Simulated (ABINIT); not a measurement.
Planning a run of ABINIT 10.8.3 on Sr2H6Ru (Fm-3m). The input:

```
acell 3*1.0 Angstrom
rprim 
  0.000000000000 3.800000000000 3.800000000000
  3.800000000000 0.000000000000 3.800000000000
  3.800000000000 3.800000000000 -0.000000000000
ntypat 3
znucl 38 1 44
natom 9
typat 1 1 2 2 2 2 2 2 3
xred 
  0.250000000000 0.250000000000 0.250000000000
  0.750000000000 0.750000000000 0.750000000000
  0.777000000000 0.223000000000 0.223000000000
  0.223000000000 0.777000000000 0.223000000000
  0.223000000000 0.777000000000 0.777000000000
  0.777000000000 0.223000000000 0.777000000000
  0.223000000000 0.223000000000 0.777000000000
  0.777000000000 0.777000000000 0.223000000000
  0.000000000000 0.000000000000 0.000000000000
pp_dirpath "pseudos"
pseudos "Sr.upf, H.upf, Ru.upf"
ecut 40
ngkpt 2 2 2
nshiftk 1
shiftk 0 0 0
kptopt 1
chksymbreak 0
istwfk *1
occopt 1
irdwfk 1
optdriver 3
nband 57
ecuteps 3.2
inclvkb 2
awtr 1
symchi 1
indata_prefix "in"
outdata_prefix "out"
tmpdata_prefix "tmp"
```

```sh
OMP_NUM_THREADS=1 mpirun -n 4 abinit run.abi > log
```

**Question.** Estimate wall time and host memory on 4 MPI ranks of Arm Neoverse N1, shared host.

It took 16 s; on shared hardware allow 7.8 s to 31 s. Peak host memory was 1.2 GiB.

[Paths, hosts, dates, memory and timing lines, banners, echoed tables and standing remarks are left out of the program output.]

[Logs are printed without paths, hosts, clocks, repeated set-up lines and the standing remarks that a program may print on its own settings, such as how far it seeks lower states.]

[Runs of the session that timed out or met a known fault of the program may be left out.]

[Hosts, paths, dates, database ids (printed as entryN), source tags and the programs' standing remarks are cut or masked in the printed files.]

[G0W0 gaps are taken among the corrected bands and points alone; a level outside them can change the order at an edge.]

[Where the unnamed code stands beside ABINIT at settings called matched, ABINIT's density can come from a denser mesh and the files from another edition; pairs whose starting gaps differed by over 0.03 eV were left out, so agreement reads better than it is.]
